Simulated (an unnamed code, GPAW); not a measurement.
# TiO2 (model structure): what the settings do to the optical spectrum, part 2 of 2

Settings are changed, step by step, from a base run on TiO2 (model structure). The structure is a model built here, which may or may not match a known phase. The cell is first relaxed with the unnamed code.

GPAW 26.7.0; DFT, PBE, plane-wave PAW (GPAW data sets), scalar-relativistic, RPA, optical limit.

So far. Step 3 (Ground state): There is a gap, 2.76 eV on this mesh (points off the mesh can give less), so no carriers' term is needed. Step 6 (Fewer bands): The static polarisability goes from 1.96 to 1.85 Å.

**7. Local-field cutoff, 100 eV**

The size of the dielectric matrix is changed.

Contents of df.py:

```python
from gpaw.response.df import DielectricFunction

df = DielectricFunction('full.gpw', frequencies={'type': 'nonlinear', 'domega0': 0.03, 'omega2': 8},
                        ecut=100,
                        eta=0.05,
                        nbands=42,
                        truncation='2D',
                        txt='df.txt')
for direction in ['z']:
    df.get_polarizability(xc='RPA', direction=direction, filename=f'df_{direction}.csv')
```

The run is started by

```bash
$ OMP_NUM_THREADS=1 python df.py
```

Numbers of over 12 decimals in the logs are rounded to 6 here.

The log of the run:

```text
Using integrator: PointIntegrator
NonLinearFrequencyDescriptor(from 0.000 to 85.358 eV, 526 points)
Nonperiodic BCs:  [False False  True]
Using integrator: PointIntegrator
NonLinearFrequencyDescriptor(from 0.000 to 85.358 eV, 526 points)
Nonperiodic BCs:  [False False  True]

Calculating chi0 body with:
    Ground state adapter containing:
    Number of spins: 1
    Number of kpoints: 576
    Number of irreducible kpoints: 157
    Number of completely occupied states: 12
    Number of partially occupied states: 12

    Linear response parametrization:
    q_c: [0.0, 0.0, 0.0]
[...]
Calculating chi0 optical extensions with:
    Ground state adapter containing:
    Number of spins: 1
    Number of kpoints: 576
    Number of irreducible kpoints: 157
    Number of completely occupied states: 12
    Number of partially occupied states: 12

    Linear response parametrization:
    Number of frequency points: 526
    Planewave cutoff: 100.0
    Number of bands: 42
    Number of planewaves: 349
    Broadening (eta): 0.05
Integrating chi0 head and wings.

Symmetries of q_c:
    Direct symmetries (Uq -> q): 4
    Indirect symmetries (TUq -> q): 0
In total 4 allowed symmetries.

157 groups of equivalent kpoints. 72.743056% reduction.

Integral kind: spectral function wings
```

The Im polarisability per area has structure finer than the step of the table below, so its rows give means over 1 eV, whole bins alone (the curve runs from 0 to 19.9 eV). Peaks (eV: height): base run 11.9: 0.387, 12.1: 0.424, 15.3: 0.248, 19.6: 0.194; local-field cutoff, 100 eV 11.9: 0.380, 12.2: 0.428, 15.3: 0.267, 19.6: 0.208.

The runs together. The Im polarisability per area by photon energy; means over each step:

| photon energy (eV) | base run (Å) | local-field cutoff, 100 eV (Å) |
| --- | --- | --- |
| 1 | 7.1e-5 | 7.1e-5 |
| 2 | 1.5e-4 | 1.5e-4 |
| 3 | 4.9e-4 | 4.5e-4 |
| 4 | 0.00204 | 0.00194 |
| 5 | 0.00558 | 0.00509 |
| 6 | 0.00957 | 0.00974 |
| 7 | 0.00939 | 0.00966 |
| 8 | 0.0375 | 0.0377 |
| 9 | 0.0472 | 0.0480 |
| 10 | 0.0382 | 0.0381 |
| 11 | 0.0638 | 0.0637 |
| 12 | 0.279 | 0.277 |
| 13 | 0.161 | 0.159 |
| 14 | 0.172 | 0.172 |
| 15 | 0.201 | 0.209 |
| 16 | 0.142 | 0.152 |
| 17 | 0.125 | 0.131 |
| 18 | 0.131 | 0.137 |
| 19 | 0.140 | 0.150 |

**8. Scissors of 0.5 eV**

The gap is opened by hand; the transitions move up and the static response falls.

Contents of df.py:

```python
from gpaw.response.df import DielectricFunction

df = DielectricFunction('full.gpw', frequencies={'type': 'nonlinear', 'domega0': 0.03, 'omega2': 8},
                        ecut=50,
                        eta=0.05,
                        nbands=42,
                        truncation='2D',
                        eshift=0.5,
                        txt='df.txt')
for direction in ['x']:
    df.get_polarizability(xc='RPA', direction=direction, filename=f'df_{direction}.csv')
```

The run is started by

```bash
$ OMP_NUM_THREADS=1 python df.py
```

The log of the run:

```text
Using integrator: PointIntegrator
NonLinearFrequencyDescriptor(from 0.000 to 85.358 eV, 526 points)
Nonperiodic BCs:  [False False  True]
Using integrator: PointIntegrator
NonLinearFrequencyDescriptor(from 0.000 to 85.358 eV, 526 points)
Nonperiodic BCs:  [False False  True]

Calculating chi0 body with:
    Ground state adapter containing:
    Number of spins: 1
    Number of kpoints: 576
    Number of irreducible kpoints: 157
    Number of completely occupied states: 12
    Number of partially occupied states: 12

    Linear response parametrization:
    q_c: [0.0, 0.0, 0.0]
[...]
Calculating chi0 optical extensions with:
    Ground state adapter containing:
    Number of spins: 1
    Number of kpoints: 576
    Number of irreducible kpoints: 157
    Number of completely occupied states: 12
    Number of partially occupied states: 12

    Linear response parametrization:
    Number of frequency points: 526
    Planewave cutoff: 50.0
    Number of bands: 42
    Number of planewaves: 123
    Broadening (eta): 0.05
Integrating chi0 head and wings.

Symmetries of q_c:
    Direct symmetries (Uq -> q): 4
    Indirect symmetries (TUq -> q): 0
In total 4 allowed symmetries.

157 groups of equivalent kpoints. 72.743056% reduction.

Integral kind: spectral function wings
```

Numbers from this step:

| Property | Result |
| --- | --- |
| static polarisability along x | 1.804 Å |

The absorbance of the free sheet has structure finer than the step of the table below, so its rows give means over 1 eV, whole bins alone (the curve runs from 0 to 19.9 eV). Peaks (eV: height): base run 3.7: 6.00, 4.4: 10.6, 5.5: 8.86, 6.1: 13.4, 7.2: 15.6, 8.0: 13.1, 9.8: 7.09; scissors of 0.5 eV 4.2: 6.80, 4.9: 11.5, 6.0: 9.61, 6.5: 14.5, 7.7: 16.8, 8.5: 14.1, 10.2: 7.58.

The runs together. The absorbance of the free sheet by photon energy; means over each step:

```csv
photon energy (eV),base run (%),scissors of 0.5 eV (%)
1,0.00626,0.00430
2,0.0424,0.0233
3,2.01,0.398
4,5.95,4.55
5,6.98,8.01
6,9.49,7.46
7,13.0,13.1
8,8.13,12.2
9,4.16,6.11
10,3.57,4.35
11,1.06,1.81
12,1.35,1.04
13,1.81,1.75
14,2.36,2.14
15,3.43,2.91
16,3.56,3.83
17,4.12,3.87
18,4.69,4.57
19,4.72,4.85
```

The static polarisability goes from 1.96 to 1.80 Å.

**9. The ladder**

Missteps, static runs and runs along another axis are left out of this table.

The runs compared:

| no. | run | static polarisability along x (Å) |
| --- | --- | --- |
| 1 | dielectric function, RPA | 1.964 |
| 2 | fewer bands | 1.848 |
| 3 | scissors of 0.5 eV | 1.804 |

**10. Results**

| Property | Result |
| --- | --- |
| static polarisability along x | 1.96 Å |

In words: The static polarisability moves most in “scissors of 0.5 eV” (-8 %) and “fewer bands” (-6 %). On the mesh the gap is 2.72 eV and the least direct gap 2.91 eV, so on this mesh the band edges lie at different points. Across the runs of step 9 the static polarisability along x runs from 1.80 Å (scissors of 0.5 eV) to 1.96 Å (dielectric function, RPA). Excitons and phonon-assisted transitions are missing; PBE gaps are as a rule too small, which pulls the onset down and the polarisability up. The curves end at 20 eV, about where the summed bands run out. GPAW gives the polarisability directly, with the Coulomb interaction cut off across the sheet. In this version of GPAW the matrix elements of the optical limit are incomplete, which can lower ε − 1 by up to a tenth where first-row anions or d states rule, and shift it by more in d metals. In the base run the sum runs over mesh points 0.10 Å⁻¹ apart with no interpolation, so peaks are partly noise of the mesh and static values carry its error.

[Machine, clock and banner lines and Python warnings are left out of the logs.]

[Logs are printed without paths, hosts, clocks, repeated set-up lines and the standing remarks that a program may print on its own settings, such as how far it seeks lower states.]

[Hosts, paths, dates, database ids (printed as entryN), source tags and the programs' standing remarks are cut or masked in the printed files.]
